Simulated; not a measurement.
**What goes wrong in a band-gap calculation: MoS2 (P6_3/mmc)**

Aim: a reference run on MoS2 (P6_3/mmc), then inputs with one mistake each.

Method: DFT, PBE, plane waves, PAW.

The database entry behind the starting cell differs from later determinations by our own check (about 0.3 % long), so it need not match the best structure at ambient conditions.

In doubt: too few empty bands were carried (step 6), so the values of those runs are not to be relied on.

## Step 1: The starting structure

It takes space group P6_3/mmc (No. 194, hexagonal). Conventional cell: a = 3.169 Å, b = 3.169 Å, c = 12.324 Å, α = 90.00°, β = 90.00°, γ = 120.00°. Nearest to Mo lie 6 S at 2.41 Å. Nearest to S lie 3 Mo at 2.41 Å. Farther neighbours and most contacts between anions are not listed.

The cell and positions come from the Crystallography Open Database and are kept as given unless a step says otherwise. The default PAW set here is soft_2. Its files were made with PBE.

## Step 2: The sound run: PBE bands

The cheap functional maps the bands first; the places of the edges decide which points the dearer methods must see.

The input, input.yaml:

```yaml
crystal:
  lattice:
    - [3.169, 0.0, 0.0]
    - [-1.5845, 2.7444345046, 0.0]
    - [0.0, 0.0, 12.324]
  atoms:
    - { symbol: Mo, position: [0.3333333333, 0.6666666667, 0.25] }
    - { symbol: Mo, position: [0.6666666667, 0.3333333333, 0.75] }
    - { symbol: S, position: [0.3333333333, 0.6666666667, 0.623] }
    - { symbol: S, position: [0.6666666667, 0.3333333333, 0.123] }
    - { symbol: S, position: [0.3333333333, 0.6666666667, 0.877] }
    - { symbol: S, position: [0.6666666667, 0.3333333333, 0.377] }
kpoints:
  mp_grid: { grid: [12, 12, 2] }
  band_path:
    path:
      - [[0.0, 0.0, 0.0], [0.5, 0.0, 0.0], [0.33333333, 0.33333333, 0.0], [0.0, 0.0, 0.0], [0.0, 0.0, 0.5], [0.5, 0.0, 0.5], [0.33333333, 0.33333333, 0.5], [0.0, 0.0, 0.5]]
      - [[0.5, 0.0, 0.5], [0.5, 0.0, 0.0]]
      - [[0.33333333, 0.33333333, 0.5], [0.33333333, 0.33333333, 0.0]]
    npoints: 10
hamiltonian:
  xc: pbe
scf:
  occupations: { method: fermi_dirac, width: 0.02 }
  n_extra_bands: 6
output:
  eigenvalues: true
  write_density: true
  write_potential: true
  elf: true
  volumetric_format: npy
```

Started as:

```sh
dft run input.yaml --threads 3 --pin off --max-ram 92160MiB --backend cuda --events-out ev --progress --plain --runs-dir out --devices 1 --max-vram 13GiB  # rebuilt from the run's record
```

Numbers of over 12 decimals in the logs are rounded to 6 here.

The program printed:

```text
scf.n_extra_bands = 6 over 26 filled bands (N_el = 52.0): the run solves 32 bands
GPUs: using 1 of 1 available (devices: 1).
Engine: dft, x86_64-unknown-linux-gnu
Pseudopotentials: kind: paw
Pseudopotential: Mo, paw, valence charge 14, recommended cutoff 420 eV (normal), Mo.paw
Pseudopotential: S, paw, valence charge 6, recommended cutoff 420 eV (normal), S.paw
Functional definition: PBE
  parameter kappa = 0.804
  parameter beta = 0.066725
  exchange = pbe_x(kappa = kappa, mu = beta*pi^2/3)
  correlation = pbe_c(beta = beta)
device memory: the entry about to start is reckoned to put 2.8 GiB on a device that reports 49.5 GiB free (of which the cap on the GPU budget leaves the run 13.0 GiB)
GPU FFT provider: cuFFT
GPU libraries: cuBLAS 13.8.2, cuFFT 12.4.0, cuSOLVER 12.3.4
Crystal: 6 atoms, lattice volume = 107.183 Å³
Basis set: ecut = 420 eV, 2081 PW (Γ)
Bands: 32, of which v1, the nominal top of the filled ones, is band 26 counted from 1 (25 counted from 0)
Symmetry: 24 space group operations
Space group: P63/mmc (ITA 194), of the structure as read, at distance tolerance 4.8e-5 Å
k-points: 38 of 288
Non-local potential: Mo, projectors of the file, l = 0: 3, l = 1: 2, l = 2: 2, l = 3: 1
Non-local potential: S, projectors of the file, l = 0: 2, l = 1: 2, l = 2: 2
PAW form: soft (Blöchl's): semilocal exchange-correlation on the pseudo side does not see the compensation charge
PAW one-centre angular grid: Mo, 590 points (default); XC on 64 Gauss nodes
PAW one-centre angular grid: S, 110 points (default); XC on 64 Gauss nodes
Initial density: superposition of atomic densities (neutral atoms: chi_scale 0, normalization atom), corrected by the library's trained network
Initial wavefunctions: pseudopotential atomic-orbital guess
GPU buffer pool allocated for 51840 grid points (all kernels)
GPU transforms: local potential and band sums: pruned to the plane-wave sphere, on 24×24×90
Functional: x = pbe(κ = 0.804, μ = 0.219515), c = pbe(β = 0.066725)
SCF iter   1: F=—  HF=-13525.527604 eV  |F-HF|=—  |Δ(HF+E_count)|=         —  Δρ=5.48e-3  dr2=7.50e-3  ethr=1.77e-3  ⟨swp⟩=7.6  Hψ=5527  notcnv=0
preconditioner: auto → Resta (q_TF=auto, 2.418 Å⁻¹)  ε∞=8.7  [insulator: Δε(μ)=0.887 eV  Ē_g=7.750 eV  σ=0.020 eV  W_gap=1.00  n_scr=26 (ndim 8)  ℏωp=21.5 eV  f_vac=0.016  D(μ)=0.00/eV (n_scr^D=0)  ε∞_Penn≈8.7]
SCF iter   2: F=—  HF=-13525.536351 eV  |F-HF|=—  |Δ(HF+E_count)|=   8.75e-3  Δρ=3.13e-3  dr2=2.37e-3  ethr=1.44e-5  ⟨swp⟩=2.0  Hψ=2413  notcnv=0  defer=19
SCF iter   3: F=—  HF=-13525.541125 eV  |F-HF|=—  |Δ(HF+E_count)|=   4.77e-3  Δρ=5.08e-4  dr2=6.55e-4  ethr=4.56e-6  ⟨swp⟩=2.0  Hψ=1993  notcnv=0  defer=19
SCF iter   4: F=—  HF=-13525.541070 eV  |F-HF|=—  |Δ(HF+E_count)|=   5.58e-5  Δρ=1.15e-4  dr2=9.79e-6  ethr=1.26e-6  ⟨swp⟩=2.1  Hψ=1552  notcnv=0  defer=19
SCF iter   5: F=—  HF=-13525.541115 eV  |F-HF|=—  |Δ(HF+E_count)|=   4.58e-5  Δρ=4.31e-5  dr2=1.57e-6  ethr=1.88e-8  ⟨swp⟩=2.0  Hψ=1703  notcnv=0  defer=19
SCF iter   6: F=-13525.541117 eV  HF=-13525.541117 eV  |F-HF|=2.21e-8  |Δ(HF+E_count)|=   1.57e-6  Δρ=8.20e-6  dr2=8.59e-8  ethr=1.92e-10  ⟨swp⟩=4.1  Hψ=4192  notcnv=0
SCF 1 converged in 6 iterations: F = -13525.541117 eV  dr2 = 8.59e-8
[...]
device memory: the entry about to start is reckoned to put 1.8 GiB on a device that reports 48.6 GiB free (of which the cap on the GPU budget leaves the run 13.0 GiB)
NSCF: frozen V_eff on 93 k-points
SCF converged after 6 iterations
Free energy (F): -13525.541117 eV
Harris-Foulkes:  -13525.541117 eV  (|F-HF|=2.21e-8)
Internal energy: -13525.541117 eV  (E = F + TS)
E sigma→0 (E₀):  -13525.541117 eV
Fermi energy:    11.321621 eV
--- Per-component energies (eV) ---
  E_band       = -312.453273
  E_kinetic    = 1312.078073
  E_local      = -3923.161117  (includes V_loc(G=0)·N_el)
  E_nonlocal   = 398.372739
  E_hartree    = 1508.573290
  E_xc         = -757.135128
  E_vxc        = -810.202464  (∫ρ·V_xc dr)
  E_paw        = -8803.052612  (= ΣΔE_a)
  E_vpaw       = -306.676786  (= ΣTr[D̂ρ^β])
  E_aug_tail   = 0.000083  (compensation charges beyond the density's cutoff)
  E_ewald      = -3261.216446
  E_smearing   = -0.000000  (= −TS)
  E_closure    = -0.000000  (closes the sum)
  Σ components = -13525.541117   (vs F -13525.541117, Δ=0.00e0)
--- Band table (eV; the first three rows and the last of 38) ---
  k-point 0: bands = [... 22 lower, 8.7672, 9.7121, 9.7501, 10.8974, 12.9945, 12.9945, 13.0225, 13.0225, ... 2 higher]
  k-point 1: bands = [... 22 lower, 8.7439, 8.7439, 10.6308, 10.6308, 12.9999, 12.9999, 12.9999, 12.9999, ... 2 higher]
  k-point 2: bands = [... 22 lower, 8.8483, 9.7596, 9.8535, 10.6930, 12.8779, 12.9186, 12.9824, 13.0320, ... 2 higher]
  k-point 37: bands = [... 22 lower, 8.0259, 8.0259, 10.2004, 10.2004, 11.9460, 11.9460, 13.1987, 13.1987, ... 2 higher]
```

It took 4.6 s on 1 × NVIDIA H100 80GB HBM3 (shared by 6 runs) with 3 threads of AMD EPYC 7R13 (Zen 3), shared host; peak memory 0.95 GiB.

Numbers from this step:

| Quantity | Value |
| --- | --- |
| filled bands | 26 |
| gap | 0.8845 eV |
| valence top at | Γ |
| conduction bottom at | k = (0.167, 0.167, 0.000) |
| least direct gap | 1.654 eV |

The gap is indirect, with the least direct gap 0.77 eV higher.

## Step 3: Faulty input 1

input.yaml, the sections that differ from step 2:

```yaml
kpoints:
  mp_grid: { grid: [1, 1, 1] }
output:
  eigenvalues: true
# crystal, hamiltonian, scf: as in step 2
```

The program printed:

```text
[...]
GPUs: using 1 of 1 available (devices: 1).
[...]
GPU FFT provider: cuFFT
GPU libraries: cuBLAS 13.8.2, cuFFT 12.4.0, cuSOLVER 12.3.4
Crystal: 6 atoms, lattice volume = 107.183 Å³
Basis set: ecut = 420 eV, 2081 PW (Γ)
Bands: 32, of which v1, the nominal top of the filled ones, is band 26 counted from 1 (25 counted from 0)
[... 1 set-up line left out ...]
[...]
k-points: 1
[...]
GPU buffer pool allocated for 51840 grid points (all kernels)
[...]
SCF iter   1: F=—  HF=-13512.389936 eV  |F-HF|=—  |Δ(HF+E_count)|=         —  Δρ=1.13e-1  dr2=3.53e1  ethr=1.77e-3  ⟨swp⟩=6.0  Hψ=128  notcnv=0
[...]
SCF iter  10: F=-13508.444475 eV  HF=-13508.444475 eV  |F-HF|=3.74e-9  |Δ(HF+E_count)|=   1.17e-7  Δρ=1.89e-6  dr2=5.46e-9  ethr=1.92e-10  ⟨swp⟩=2.0  Hψ=62  notcnv=0
SCF 1 converged in 10 iterations: F = -13508.444475 eV  dr2 = 5.46e-9
[...]
SCF converged after 10 iterations
Free energy (F): -13508.444475 eV
[...]
Internal energy: -13508.444475 eV  (E = F + TS)
E sigma→0 (E₀):  -13508.444475 eV
Fermi energy:    12.715006 eV
[...]
--- Band table (eV) ---
  k-point 0: bands = [... 22 lower, 9.4613, 10.0089, 10.7699, 11.8444, 13.6013, 13.6013, 13.6563, 13.6563, ... 2 higher]
```

The job ended after 2 s (1 × NVIDIA H100 80GB HBM3 (shared by 6 runs) with 3 threads; peak memory 0.84 GiB; 2.5 s of CPU time).

It printed:

* Fermi energy: 12.72 eV
* gap: 1.757 eV
* least direct gap: 1.757 eV

Q: What is the fault?

The run ended normally, though the input holds a fault or crude settings.

The fault: gap read at the zone centre alone. One k point gives a poor density, and only the levels at Γ. The gap by band count reads 1.76 eV against 0.88 eV.

## Step 4: Faulty input 2

input.yaml, as its differences from that of step 3:

```diff
@@ -13,3 +13,4 @@
 kpoints:
-  mp_grid: { grid: [1, 1, 1] }
+  mp_grid: { grid: [12, 12, 2] }
+  KSPACING: 0.2
 hamiltonian:
@@ -17,3 +18,3 @@
 scf:
-  occupations: { method: fermi_dirac, width: 0.02 }
+  occupations: { method: fixed }
   n_extra_bands: 6
```

The program printed:

```text
Error: YAML parse error: error: line 15 column 3: unknown field `KSPACING`, expected one of mp_grid, list, band_path, initial_grid, further_shifts
  --> <input>:15:3
   |
13 | kpoints:
14 |   mp_grid: { grid: [12, 12, 2] }
15 |   KSPACING: 0.2
   |   ^ unknown field `KSPACING`, expected one of mp_grid, list, band_path, initial_grid, further_shifts
16 | hamiltonian:
17 |   xc: pbe
   |
```

The job ended after 0.04 s (3 threads; peak memory 0.026 GiB).

Q: What is the fault?

The run ended with an error.

The program's message: “Error: YAML parse error: error: line 15 column 3: unknown field `KSPACING`, expected one of mp_grid, list, band_path, initial_grid, further_shifts”

The fault: a key or word of another program. The word belongs to another program; here the wavefunction cutoff is basis.ecutwfc, the mesh kpoints.mp_grid and the screened hybrid hse06.

## Step 5: Faulty input 3

input.yaml, the sections that differ from step 4:

```yaml
kpoints:
  mp_grid: { grid: [12, 12, 2] }
  band_path:
    path:
      - [0.0, 0.0, 0.0]
      - [0.5, 0.0, 0.0]
      - [0.33333333, 0.33333333, 0.0]
      - [0.0, 0.0, 0.5]
      - [0.5, 0.0, 0.5]
      - [0.33333333, 0.33333333, 0.5]
      - [0.1666666667, 0.1666666667, 0.0]
    npoints: 1
scf:
  occupations: { method: fermi_dirac, width: 0.02 }
  n_extra_bands: 6
  max_iter: 60
basis:
  ecutwfc: 60
# crystal, hamiltonian, output: as in step 4
```

The program printed:

```text
Warning: basis.ecutwfc = 60 eV is below the records' recommended 420 eV, and the density's cutoff is lower with it unless basis.ecutrho_ratio is high enough to keep the records' density cutoff: compare with a run at a higher cutoff
Warning: basis.ecutrho_ratio 4 (ecutrho = 240 eV, dense FFT grid 9×9×32): the grid does not resolve the core-correction charge of S (measure 5.54 e/Å^2.5), Mo (0.43); warned from 0.08. The energy and each atom's force then go with where the atoms sit on the grid: [figures from the program's tests cut] If this deck is also warned that a cutoff or its ratio is below what is recommended, mend that before anything below. [...]
[...]
GPUs: using 1 of 1 available (devices: 1).
[...]
GPU FFT provider: cuFFT
GPU libraries: cuBLAS 13.8.2, cuFFT 12.4.0, cuSOLVER 12.3.4
Crystal: 6 atoms, lattice volume = 107.183 Å³
Basis set: ecut = 60 eV, 99 PW (Γ)
Bands: 32, of which v1, the nominal top of the filled ones, is band 26 counted from 1 (25 counted from 0)
[... 1 set-up line left out ...]
[...]
k-points: 38 of 288
[...]
GPU buffer pool allocated for 2592 grid points (all kernels)
GPU transforms: local potential and band sums: the whole-box path, slower on large boxes, on 9×9×32 (no pruned transform is built for box sides of 9 points)
[...]
SCF iter   1: F=—  HF=-13192.833281 eV  |F-HF|=—  |Δ(HF+E_count)|=         —  Δρ=4.87e-1  dr2=3.01e2  ethr=1.77e-3  ⟨swp⟩=4.6  Hψ=6835  notcnv=0
[...]
SCF iter   8: F=-12985.807271 eV  HF=-12985.807271 eV  |F-HF|=4.58e-8  |Δ(HF+E_count)|=   1.07e-6  Δρ=6.81e-6  dr2=3.83e-8  ethr=1.92e-10  ⟨swp⟩=7.2  Hψ=4332  notcnv=0
SCF 1 converged in 8 iterations: F = -12985.807271 eV  dr2 = 3.83e-8
[...]
NSCF: frozen V_eff on 7 k-points
SCF converged after 8 iterations
Free energy (F): -12985.807271 eV
[...]
Internal energy: -12985.805972 eV  (E = F + TS)
E sigma→0 (E₀):  -12985.806622 eV
Entropy (-TS):   -0.001299 eV (-0.216 meV/atom)
Fermi energy:    14.806397 eV
[...]
--- Band table (eV; the first three rows and the last of 38) ---
  k-point 0: bands = [... 22 lower, 12.2506, 13.8914, 14.2416, 14.8494, 18.3491, 18.7100, 18.7100, 19.1123, ... 2 higher]
  k-point 1: bands = [... 22 lower, 12.9840, 12.9840, 15.1344, 15.1344, 19.1129, 19.1129, 19.4874, 19.4874, ... 2 higher]
  k-point 2: bands = [... 22 lower, 12.2111, 13.9532, 14.1797, 14.7619, 17.5759, 17.6212, 18.5721, 18.6951, ... 2 higher]
  k-point 37: bands = [... 22 lower, 11.4346, 11.4346, 12.5086, 12.5086, 14.8405, 14.8405, 16.5701, 16.5701, ... 2 higher]
```

Elapsed: 3.7 s, on 1 × NVIDIA H100 80GB HBM3 (shared by 6 runs) with 3 threads; peak memory 0.91 GiB; 4.6 s of CPU time.

It printed:

```
Fermi energy     : 14.81 eV
gap              : -0.5848 eV
least direct gap : 1.131 eV
```

Q: What is wrong here?

The run ended normally, though the input holds a fault or crude settings.

The fault: cutoff far too low. The basis can't hold the pseudo-orbitals, so levels and energy are far off. The gap by band count reads -0.58 eV (the bands overlap) against 0.88 eV.

## Step 6: Faulty input 4

input.yaml, as its differences from that of step 5:

```diff
@@ -27,8 +27,9 @@
 scf:
-  occupations: { method: fermi_dirac, width: 0.02 }
-  n_extra_bands: 6
-  max_iter: 60
+  occupations: { method: fermi_dirac, width: 1.5 }
+  n_extra_bands: 20
 output:
   eigenvalues: true
-basis:
-  ecutwfc: 60
+  write_density: true
+  write_potential: true
+  elf: true
+  volumetric_format: npy
```

The program printed:

```text
[...]
GPUs: using 1 of 1 available (devices: 1).
[...]
GPU FFT provider: cuFFT
GPU libraries: cuBLAS 13.8.2, cuFFT 12.4.0, cuSOLVER 12.3.4
Crystal: 6 atoms, lattice volume = 107.183 Å³
Basis set: ecut = 420 eV, 2081 PW (Γ)
Bands: 46, of which v1, the nominal top of the filled ones, is band 26 counted from 1 (25 counted from 0)
[... 1 set-up line left out ...]
[...]
k-points: 38 of 288
[...]
GPU buffer pool allocated for 51840 grid points (all kernels)
[...]
SCF iter   1: F=—  HF=-13536.269405 eV  |F-HF|=—  |Δ(HF+E_count)|=         —  Δρ=2.87e-2  dr2=1.44e0  ethr=1.77e-3  ⟨swp⟩=7.2  Hψ=8039  notcnv=0
[...]
SCF iter   7: F=-13536.033951 eV  HF=-13536.033951 eV  |F-HF|=1.90e-8  |Δ(HF+E_count)|=   7.69e-7  Δρ=5.07e-6  dr2=7.37e-8  ethr=1.92e-10  ⟨swp⟩=1.6  Hψ=5161  notcnv=0
WARN: the bands leave out some 1.834e-3 electrons a cell, over the threshold 1e-3 (by scf.eigensolver.empty_state_threshold): the first level above them, at 22.1630 eV, would hold 1.312e-3 of 2 at k-index 14, k = (0.0833, 0.0833, 0.0000) — raise scf.n_extra_bands (try 66 bands in all)
SCF 1 converged in 7 iterations: F = -13536.033951 eV  dr2 = 7.37e-8
[...]
SCF converged after 7 iterations
Free energy (F): -13536.033951 eV
[...]
Internal energy: -13511.475666 eV  (E = F + TS)
E sigma→0 (E₀):  -13523.754808 eV
Entropy (-TS):   -24.558285 eV (-4093.047 meV/atom)
Fermi energy:    11.170432 eV
[...]
--- Band table (eV; the first three rows and the last of 38) ---
  k-point 0: bands = [... 22 lower, 8.9029, 9.6013, 9.9552, 11.0838, 13.1238, 13.1238, 13.1423, 13.1423, ... 16 higher]
  k-point 1: bands = [... 22 lower, 8.8765, 8.8765, 10.7829, 10.7829, 13.1244, 13.1244, 13.1244, 13.1244, ... 16 higher]
  k-point 2: bands = [... 22 lower, 8.9184, 9.7546, 9.9685, 10.8735, 13.0222, 13.0731, 13.0944, 13.1393, ... 16 higher]
  k-point 37: bands = [... 22 lower, 8.0271, 8.0271, 10.4765, 10.4765, 12.2763, 12.2763, 13.3937, 13.3937, ... 16 higher]
```

Run time: 4 s. Hardware: 1 × NVIDIA H100 80GB HBM3 (shared by 6 runs) with 3 threads; peak memory 0.95 GiB.

It printed:

```
Fermi energy     : 11.17 eV
gap              : 0.8833 eV
least direct gap : 1.706 eV
```

Question: What is wrong here?

The run ended normally, though the input holds a fault or crude settings.

The fault: smearing of electronvolts. Such a width moves electrons across the gap and changes the density. The gap by band count reads 0.88 eV against 0.88 eV.

## Step 7: Summary of results

```yaml
sound_run: gap 0.88 eV
gap_read_at_the_zone_centre_alone: converged, gap 1.76 eV
a_key_or_word_of_another_program: refused
cutoff_far_too_low: converged, gap -0.58 eV
smearing_of_electronvolts: converged, gap 0.88 eV
```

What this shows: 3 of the 4 faulty inputs ran to the end and printed a gap: a normal exit is no proof of a sound input, and warnings, forces and pressure in the log are worth a look. One did no harm to the gap here: smearing of electronvolts.

[Paths, hosts, dates, memory and timing lines, banners, echoed tables and standing remarks are left out of the program output.]

[Logs are printed without paths, hosts, clocks, repeated set-up lines and the standing remarks that a program may print on its own settings, such as how far it seeks lower states.]

[Runs of the session that timed out or met a known fault of the program may be left out.]

[Cells called generated may have been cut or substituted from an entry of the Crystallography Open Database or the Materials Project.]

[Hosts, paths, dates, database ids (printed as entryN), source tags and the programs' standing remarks are cut or masked in the printed files.]
